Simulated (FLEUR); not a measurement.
# How the volume moves the moments of EuO

Aim: follow the moments and order energies of EuO as the volume changes.

Main program and level: FLEUR MaX-R8.1; PBE with U = 6 eV on Eu f; all-electron FLAPW, Dirac cores, scalar-relativistic bands.

Report form: the programs' logs are mostly left out.

## 1. Starting point

It takes space group Fm-3m (No. 225, cubic). Conventional cell: a = 5.144 Å, b = 5.144 Å, c = 5.144 Å, α = 90.00°, β = 90.00°, γ = 90.00°. Nearest to Eu lie 6 O at 2.57 Å. Nearest to O lie 6 Eu at 2.57 Å. Farther neighbours and most contacts between anions are not listed.

## 2. Factor 1, start ferro +

The scan starts at the cell as given. A Hubbard U acts on the open shell, since semilocal functionals spread its electrons too much.

All lengths change alike; the factor is that of the volume. Atoms keep their fractional places. Spheres, Kmax and the mesh are the same at all points, the spheres being those of the tightest cell. The file n_mmp_mat seeds the f occupations with whole cubic orbitals by Hund's first rule, so that the U acts from the first pass. inpgen writes inp.xml from crystal.txt; cutoffs, mixing, functional, smearing and local orbitals are then set in the file. The k list default-1 (kpts.xml, not shown) is a Γ-centred 8×8×8 mesh; where the ranks do not divide the number of points, some are split in two of half the weight.

Input file inp.xml:

```
<?xml version="1.0" encoding="UTF-8" standalone="no"?>
<fleurInput fleurInputVersion="0.39">
   <comment>
      EuO
   </comment>
   <calculationSetup>
      <cutoffs Kmax="3.66" Gmax="11.0" GmaxXC="11.0" numbands="0"/>
      <scfLoop itmax="110" minDistance="0.0001" maxIterBroyd="15" imix="Anderson" alpha="0.05" precondParam="0.0" spinf="2.0" sdNocoIR="T"/>
      <coreElectrons ctail="T" frcor="F" kcrel="0" coretail_lmax="0"/>
      <xcFunctional name="pbe" relativisticCorrections="F"/>
      <magnetism jspins="2"/>
      <soc l_soc="F" theta="0.0" phi="0.0" spav="F"/>
      <expertModes spex="0" secvar="F"/>
      <geometryOptimization l_f="F" forcealpha="1.0" forcemix="BFGS" epsdisp="0.00001" epsforce="0.00001"/>
      <ldaU l_linMix="F" mixParam="0.05" spinf="1.0"/>
   </calculationSetup>
   <cell>
      <bzIntegration valenceElectrons="23.0" mode="hist" fermiSmearingEnergy="0.00183747">
         <kPointListSelection listName="default-1"/>
         <xi:include xmlns:xi="http://www.w3.org/2001/XInclude" href="kpts.xml"> </xi:include>
      </bzIntegration>
      <xi:include xmlns:xi="http://www.w3.org/2001/XInclude" href="sym.xml"> </xi:include>
      <bulkLattice scale="1.0">
         <bravaisMatrix>
            <row-1>    0.0000000000000000     4.8602811061649698     4.8602811061649698</row-1>
            <row-2>    4.8602811061649698     0.0000000000000000     4.8602811061649698</row-2>
            <row-3>    4.8602811061649698     4.8602811061649698     0.0000000000000000</row-3>
         </bravaisMatrix>
      </bulkLattice>
   </cell>
   <atomSpecies>
      <species name="Europium (7.000" element="Eu" atomicNumber="63">
         <mtSphere radius="2.8" gridPoints="925" logIncrement="0.014"/>
         <atomicCutoffs lmax="10" lnonsphr="8"/>
         <electronConfig flipSpins="F">
            <coreConfig>(1s1/2) (2s1/2) (2p1/2) (2p3/2) (3s1/2) (3p1/2) (3p3/2) (4s1/2) (3d3/2) (3d5/2) (4p1/2) (4p3/2) (4d3/2) (4d5/2)</coreConfig>
            <valenceConfig>(5s1/2) (5p1/2) (5p3/2) (6s1/2) (4f5/2) (4f7/2)</valenceConfig>
            <stateOccupation state="(4f5/2)" spinUp="3.0" spinDown="0.0"/>
            <stateOccupation state="(4f7/2)" spinUp="4.0" spinDown="0.0"/>
         </electronConfig>
         <energyParameters s="6" p="6" d="5" f="4"/>
         <ldaU l="3" U="6.0" J="0.0" l_amf="F"/>
         <lo type="SCLO" l="0" n="5" eDeriv="0"/>
         <lo type="SCLO" l="1" n="5" eDeriv="0"/>
      </species>
      <species name="Oxygen (O)" element="O" atomicNumber="8">
         <mtSphere radius="1.64" gridPoints="543" logIncrement="0.02"/>
         <atomicCutoffs lmax="6" lnonsphr="4"/>
         <electronConfig flipSpins="F">
            <coreConfig>(1s1/2)</coreConfig>
            <valenceConfig>(2s1/2) (2p1/2) (2p3/2)</valenceConfig>
            <stateOccupation state="(2p1/2)" spinUp="0.666667" spinDown="0.666667"/>
            <stateOccupation state="(2p3/2)" spinUp="1.333333" spinDown="1.333333"/>
         </electronConfig>
         <energyParameters s="2" p="2" d="3" f="4"/>
      </species>
   </atomSpecies>
   <atomGroups>
      <atomGroup species="Europium (7.000">
         <relPos label="                   1">.0000000000 .0000000000 .0000000000</relPos>
         <force calculate="T" relaxXYZ="TTT"/>
      </atomGroup>
      <atomGroup species="Oxygen (O)">
         <relPos label="                   2">1.000/2.000 1.000/2.000 1.000/2.000</relPos>
         <force calculate="T" relaxXYZ="TTT"/>
      </atomGroup>
   </atomGroups>
   <output dos="F" band="F" slice="F">
      <bandDOS minEnergy="-.5*Htr" maxEnergy="0.5*Htr" sigma="0.015" storeEVData="T"/>
      <plotting iplot="0" polar="F">
         <plot TwoD="T" vec1="  1.0  0.0  0.0" vec2="  0.0  1.0  0.0" vec3="  0.0  0.0  1.0" zero="  0.0  0.0  0.0" file="plot"/>
      </plotting>
      <moessbauerParams electricFieldGradient="F" isomerShift="F" coreHyperfine="F" valenceHyperfine="F"/>
   </output>
</fleurInput>
```

Input file crystal.txt:

```
EuO
&input film=F cartesian=F /
0.00000000000  2.57195000000  2.57195000000
2.57195000000  0.00000000000  2.57195000000
2.57195000000  2.57195000000  0.00000000000
1.8897261246
1.0 1.0 1.0

2
63 0.00000000000  0.00000000000  0.00000000000 : 7.000
8 0.50000000000  0.50000000000  0.50000000000

&kpt div1=8 div2=8 div3=8 gamma=T /
```

Run with:

```sh
> OMP_NUM_THREADS=1 inpgen -f crystal.txt > inpgen.log  # inp.xml is then edited as shown
> OMP_NUM_THREADS=1 mpirun -n 8 fleur_MPI > fleur.log
```

The job ended after 16 s (8 MPI ranks of Arm Neoverse N1, shared host; peak memory 0.39 GiB; 2.1 min of CPU time).

This step gave:

* free energy: -297361.7445 eV
* program's band gap on this mesh (in a metal only a level spacing): 0.3109 eV
* magnetization: 7 μB
* final state: ferromagnetic, with opposed induced moments
* largest moment: 6.952 μB

After 19 cycles the largest moment stands at 6.95 μB.

## 3. Factor 1, start antiferro q=(0,0,1/2) +-

The k list default-1 (kpts.xml, not shown) is a Γ-centred 8×8×4 mesh.

Changes to inp.xml since step 2:

```diff
@@ -17,3 +17,3 @@
    <cell>
-      <bzIntegration valenceElectrons="23.0" mode="hist" fermiSmearingEnergy="0.00183747">
+      <bzIntegration valenceElectrons="46.0" mode="hist" fermiSmearingEnergy="0.00183747">
          <kPointListSelection listName="default-1"/>
@@ -26,3 +26,3 @@
             <row-2>    4.8602811061649698     0.0000000000000000     4.8602811061649698</row-2>
-            <row-3>    4.8602811061649698     4.8602811061649698     0.0000000000000000</row-3>
+            <row-3>    9.7205622123299396     9.7205622123299396     0.0000000000000000</row-3>
          </bravaisMatrix>
@@ -39,2 +39,16 @@
             <stateOccupation state="(4f7/2)" spinUp="4.0" spinDown="0.0"/>
+         </electronConfig>
+         <energyParameters s="6" p="6" d="5" f="4"/>
+         <ldaU l="3" U="6.0" J="0.0" l_amf="F"/>
+         <lo type="SCLO" l="0" n="5" eDeriv="0"/>
+         <lo type="SCLO" l="1" n="5" eDeriv="0"/>
+      </species>
+      <species name="Europium (-7.000" element="Eu" atomicNumber="63">
+         <mtSphere radius="2.8" gridPoints="925" logIncrement="0.014"/>
+         <atomicCutoffs lmax="10" lnonsphr="8"/>
+         <electronConfig flipSpins="F">
+            <coreConfig>(1s1/2) (2s1/2) (2p1/2) (2p3/2) (3s1/2) (3p1/2) (3p3/2) (4s1/2) (3d3/2) (3d5/2) (4p1/2) (4p3/2) (4d3/2) (4d5/2)</coreConfig>
+            <valenceConfig>(5s1/2) (5p1/2) (5p3/2) (6s1/2) (4f5/2) (4f7/2)</valenceConfig>
+            <stateOccupation state="(4f5/2)" spinUp="0.0" spinDown="3.0"/>
+            <stateOccupation state="(4f7/2)" spinUp="0.0" spinDown="4.0"/>
          </electronConfig>
@@ -62,4 +76,9 @@
       </atomGroup>
+      <atomGroup species="Europium (-7.000">
+         <relPos label="                   2">.0000000000 .0000000000 1.000/2.000</relPos>
+         <force calculate="T" relaxXYZ="TTT"/>
+      </atomGroup>
       <atomGroup species="Oxygen (O)">
-         <relPos label="                   2">1.000/2.000 1.000/2.000 1.000/2.000</relPos>
+         <relPos label="                   3">1.000/2.000 1.000/2.000 1.000/4.000</relPos>
+         <relPos label="                   4">1.000/2.000 1.000/2.000 -1.000/4.000</relPos>
          <force calculate="T" relaxXYZ="TTT"/>
```

Input file crystal.txt:

```
EuO
&input film=F cartesian=F /
0.00000000000  2.57195000000  2.57195000000
2.57195000000  0.00000000000  2.57195000000
5.14390000000  5.14390000000  0.00000000000
1.8897261246
1.0 1.0 1.0

4
63 0.00000000000  0.00000000000  0.00000000000 : 7.000
63 0.00000000000  0.00000000000  0.50000000000 : -7.000
8 0.50000000000  0.50000000000  0.25000000000
8 0.50000000000  0.50000000000  0.75000000000

&kpt div1=8 div2=8 div3=4 gamma=T /
```

It took 66 s on 8 MPI ranks; peak memory 0.67 GiB.

Spin moment in the muffin-tin sphere by atom:

| atom | spin moment in the muffin-tin sphere (μB) |
| --- | --- |
| Eu1 | 6.93 |
| Eu2 | -6.93 |
| O3 | 0.00 |
| O4 | 0.00 |

Numbers from this step:

- free energy: -594723.4512 eV
- program's band gap on this mesh (in a metal only a level spacing): 0.9156 eV
- magnetization: 0 μB
- final state: antiferromagnetic

After 18 cycles the largest moment stands at 6.93 μB.

## 4. Factor 1.12, start ferro +

The farthest finished point is shown in full.

The k list default-1 (kpts.xml, not shown) is a Γ-centred 8×8×8 mesh.

Changes to inp.xml since step 3:

```diff
@@ -17,3 +17,3 @@
    <cell>
-      <bzIntegration valenceElectrons="46.0" mode="hist" fermiSmearingEnergy="0.00183747">
+      <bzIntegration valenceElectrons="23.0" mode="hist" fermiSmearingEnergy="0.00183747">
          <kPointListSelection listName="default-1"/>
@@ -24,5 +24,5 @@
          <bravaisMatrix>
-            <row-1>    0.0000000000000000     4.8602811061649698     4.8602811061649698</row-1>
-            <row-2>    4.8602811061649698     0.0000000000000000     4.8602811061649698</row-2>
-            <row-3>    9.7205622123299396     9.7205622123299396     0.0000000000000000</row-3>
+            <row-1>    0.0000000000000000     5.0473961955122313     5.0473961955122313</row-1>
+            <row-2>    5.0473961955122313     0.0000000000000000     5.0473961955122313</row-2>
+            <row-3>    5.0473961955122313     5.0473961955122313     0.0000000000000000</row-3>
          </bravaisMatrix>
@@ -39,16 +39,2 @@
             <stateOccupation state="(4f7/2)" spinUp="4.0" spinDown="0.0"/>
-         </electronConfig>
-         <energyParameters s="6" p="6" d="5" f="4"/>
-         <ldaU l="3" U="6.0" J="0.0" l_amf="F"/>
-         <lo type="SCLO" l="0" n="5" eDeriv="0"/>
-         <lo type="SCLO" l="1" n="5" eDeriv="0"/>
-      </species>
-      <species name="Europium (-7.000" element="Eu" atomicNumber="63">
-         <mtSphere radius="2.8" gridPoints="925" logIncrement="0.014"/>
-         <atomicCutoffs lmax="10" lnonsphr="8"/>
-         <electronConfig flipSpins="F">
-            <coreConfig>(1s1/2) (2s1/2) (2p1/2) (2p3/2) (3s1/2) (3p1/2) (3p3/2) (4s1/2) (3d3/2) (3d5/2) (4p1/2) (4p3/2) (4d3/2) (4d5/2)</coreConfig>
-            <valenceConfig>(5s1/2) (5p1/2) (5p3/2) (6s1/2) (4f5/2) (4f7/2)</valenceConfig>
-            <stateOccupation state="(4f5/2)" spinUp="0.0" spinDown="3.0"/>
-            <stateOccupation state="(4f7/2)" spinUp="0.0" spinDown="4.0"/>
          </electronConfig>
@@ -76,9 +62,4 @@
       </atomGroup>
-      <atomGroup species="Europium (-7.000">
-         <relPos label="                   2">.0000000000 .0000000000 1.000/2.000</relPos>
-         <force calculate="T" relaxXYZ="TTT"/>
-      </atomGroup>
       <atomGroup species="Oxygen (O)">
-         <relPos label="                   3">1.000/2.000 1.000/2.000 1.000/4.000</relPos>
-         <relPos label="                   4">1.000/2.000 1.000/2.000 -1.000/4.000</relPos>
+         <relPos label="                   2">1.000/2.000 1.000/2.000 1.000/2.000</relPos>
          <force calculate="T" relaxXYZ="TTT"/>
```

Input file crystal.txt:

```
EuO
&input film=F cartesian=F /
0.00000000000  2.67096704110  2.67096704110
2.67096704110  0.00000000000  2.67096704110
2.67096704110  2.67096704110  0.00000000000
1.8897261246
1.0 1.0 1.0

2
63 0.00000000000  0.00000000000  0.00000000000 : 7.000
8 0.50000000000  0.50000000000  0.50000000000

&kpt div1=8 div2=8 div3=8 gamma=T /
```

Elapsed: 17 s, on 8 MPI ranks; peak memory 0.39 GiB; 2.2 min of CPU time.

Spin moment in the muffin-tin sphere by atom:

| atom | spin moment in the muffin-tin sphere (μB) |
| --- | --- |
| Eu1 | 6.96 |
| O2 | -0.09 |

This step gave:

```
free energy                                                       : -297361.7002 eV
program's band gap on this mesh (in a metal only a level spacing) : 0.8536 eV
magnetization                                                     : 7 μB
final state                                                       : ferromagnetic, with opposed induced moments
```

After 19 cycles the largest moment stands at 6.96 μB.

## 5. Factor 1.12, start antiferro q=(0,0,1/2) +-

The k list default-1 (kpts.xml, not shown) is a Γ-centred 8×8×4 mesh.

Changes to inp.xml since step 4:

```diff
@@ -17,3 +17,3 @@
    <cell>
-      <bzIntegration valenceElectrons="23.0" mode="hist" fermiSmearingEnergy="0.00183747">
+      <bzIntegration valenceElectrons="46.0" mode="hist" fermiSmearingEnergy="0.00183747">
          <kPointListSelection listName="default-1"/>
@@ -24,5 +24,5 @@
          <bravaisMatrix>
-            <row-1>    0.0000000000000000     5.0473961955122313     5.0473961955122313</row-1>
-            <row-2>    5.0473961955122313     0.0000000000000000     5.0473961955122313</row-2>
-            <row-3>    5.0473961955122313     5.0473961955122313     0.0000000000000000</row-3>
+            <row-1>    0.0000000000188973     5.0473961955311291     5.0473961954933344</row-1>
+            <row-2>    5.0473961955311291     0.0000000000188973     5.0473961954933344</row-2>
+            <row-3>   10.0947923908921826    10.0947923908921826     0.0000000000377945</row-3>
          </bravaisMatrix>
@@ -39,2 +39,16 @@
             <stateOccupation state="(4f7/2)" spinUp="4.0" spinDown="0.0"/>
+         </electronConfig>
+         <energyParameters s="6" p="6" d="5" f="4"/>
+         <ldaU l="3" U="6.0" J="0.0" l_amf="F"/>
+         <lo type="SCLO" l="0" n="5" eDeriv="0"/>
+         <lo type="SCLO" l="1" n="5" eDeriv="0"/>
+      </species>
+      <species name="Europium (-7.000" element="Eu" atomicNumber="63">
+         <mtSphere radius="2.8" gridPoints="925" logIncrement="0.014"/>
+         <atomicCutoffs lmax="10" lnonsphr="8"/>
+         <electronConfig flipSpins="F">
+            <coreConfig>(1s1/2) (2s1/2) (2p1/2) (2p3/2) (3s1/2) (3p1/2) (3p3/2) (4s1/2) (3d3/2) (3d5/2) (4p1/2) (4p3/2) (4d3/2) (4d5/2)</coreConfig>
+            <valenceConfig>(5s1/2) (5p1/2) (5p3/2) (6s1/2) (4f5/2) (4f7/2)</valenceConfig>
+            <stateOccupation state="(4f5/2)" spinUp="0.0" spinDown="3.0"/>
+            <stateOccupation state="(4f7/2)" spinUp="0.0" spinDown="4.0"/>
          </electronConfig>
@@ -62,4 +76,9 @@
       </atomGroup>
+      <atomGroup species="Europium (-7.000">
+         <relPos label="                   2">.0000000000 .0000000000 1.000/2.000</relPos>
+         <force calculate="T" relaxXYZ="TTT"/>
+      </atomGroup>
       <atomGroup species="Oxygen (O)">
-         <relPos label="                   2">1.000/2.000 1.000/2.000 1.000/2.000</relPos>
+         <relPos label="                   3">1.000/2.000 1.000/2.000 1.000/4.000</relPos>
+         <relPos label="                   4">1.000/2.000 1.000/2.000 -1.000/4.000</relPos>
          <force calculate="T" relaxXYZ="TTT"/>
```

Input file crystal.txt:

```
EuO
&input film=F cartesian=F /
0.00000000001  2.67096704111  2.67096704109
2.67096704111  0.00000000001  2.67096704109
5.34193408213  5.34193408213  0.00000000002
1.8897261246
1.0 1.0 1.0

4
63 0.00000000000  0.00000000000  0.00000000000 : 7.000
63 0.00000000000  0.00000000000  0.50000000000 : -7.000
8 0.50000000000  0.50000000000  0.25000000000
8 0.50000000000  0.50000000000  0.75000000000

&kpt div1=8 div2=8 div3=4 gamma=T /
```

The job ended after 77 s (8 MPI ranks; peak memory 0.69 GiB).

Read from the output:

```yaml
free_energy: -594723.3795 eV
program_s_band_gap_on_this_mesh_in_a_metal_only_a_level_spacing: 1.409 eV
magnetization: 0 μB
final_state: antiferromagnetic
largest_moment: 6.950 μB
```

After 18 cycles the largest moment stands at 6.95 μB.

## 6. Trends

In all 18 runs were made at the factors 0.88, 0.91, 0.94, 0.97, 1, 1.03, 1.06, 1.09 and 1.12, of which 18 converged. The tables hold the factors at which the parallel start converged, and CPU times count converged runs alone. Differences are of free energies.

Final states:

| volume factor | ferro + | antiferro q=(0,0,1/2) +- | CPU time (s) |
| --- | --- | --- | --- |
| 0.88 | ferromagnetic, with opposed induced moments | antiferromagnetic | 597.6 |
| 0.91 | ferromagnetic, with opposed induced moments | antiferromagnetic | 583.7 |
| 0.94 | ferromagnetic, with opposed induced moments | antiferromagnetic | 607.2 |
| 0.97 | ferromagnetic, with opposed induced moments | antiferromagnetic | 599.3 |
| 1 | ferromagnetic, with opposed induced moments | antiferromagnetic | 654.2 |
| 1.03 | ferromagnetic, with opposed induced moments | antiferromagnetic | 667.4 |
| 1.06 | ferromagnetic, with opposed induced moments | antiferromagnetic | 696.9 |
| 1.09 | ferromagnetic, with opposed induced moments | antiferromagnetic | 717.3 |
| 1.12 | ferromagnetic, with opposed induced moments | antiferromagnetic | 745.2 |

Table of energy over the lowest point, ferro + by volume factor:

| volume factor | energy over the lowest point, ferro + (meV a primitive cell) |
| --- | --- |
| 0.8800 | 279 |
| 0.9100 | 177 |
| 0.9400 | 94.3 |
| 0.9700 | 43.2 |
| 1.0000 | 12.9 |
| 1.0300 | 0 |
| 1.0600 | 2.88 |
| 1.0900 | 28.3 |
| 1.1200 | 57.3 |

Largest sphere moment against volume factor:

| volume factor | ferro + (μB) | antiferro q=(0,0,1/2) +- (μB) |
| --- | --- | --- |
| 0.8800 | 6.94 | 6.90 |
| 0.9100 | 6.94 | 6.91 |
| 0.9400 | 6.95 | 6.92 |
| 0.9700 | 6.95 | 6.93 |
| 1.0000 | 6.95 | 6.93 |
| 1.0300 | 6.95 | 6.94 |
| 1.0600 | 6.96 | 6.94 |
| 1.0900 | 6.96 | 6.95 |
| 1.1200 | 6.96 | 6.95 |

The net moment, ferro + stays at 7 μB a primitive cell for volume factor from 0.88 to 1.12.

Table of energy less that of the parallel start, antiferro q=(0,0,1/2) +- by volume factor:

| volume factor | energy less that of the parallel start, antiferro q=(0,0,1/2) +- (meV a seeded atom) |
| --- | --- |
| 0.8800 | 38.2 |
| 0.9100 | 32.2 |
| 0.9400 | 26.9 |
| 0.9700 | 22.4 |
| 1.0000 | 18.9 |
| 1.0300 | 16.2 |
| 1.0600 | 13.9 |
| 1.0900 | 12.0 |
| 1.1200 | 10.4 |

## 7. Summary of results

- largest moment, parallel start: 6.94 μB at 0.88, 6.96 μB at 1.12
- net moment, parallel start: 7 to 7 μB a primitive cell
- start antiferro q=(0,0,1/2) +- less the parallel start: +38.2 meV at 0.88, +10.4 meV at 1.12, a seeded atom

What this shows: The largest moment of the parallel start goes from 6.94 μB at 0.88 to 6.96 μB at 1.12. Its energy is least at 1.03 of the points run. The start antiferro q=(0,0,1/2) +- lies over the parallel start at every point where both finished. The opposed order is one of several, taken for its small cell; another can lie lower, so the scan does not name the ground state. Atoms were not relaxed at any point. The f shell is half filled, so the spin-only picture is fair.

[Logs and program files are shortened in this print: banners, set-up blocks, solver, clock and traceback lines can be left out without a mark of their own.]

[Logs are printed without paths, hosts, clocks, repeated set-up lines and the standing remarks that a program may print on its own settings, such as how far it seeks lower states.]

[Hosts, paths, dates, database ids (printed as entryN), source tags and the programs' standing remarks are cut or masked in the printed files.]

[Where a cell is said to come from a database of computed structures, the database is the Materials Project.]
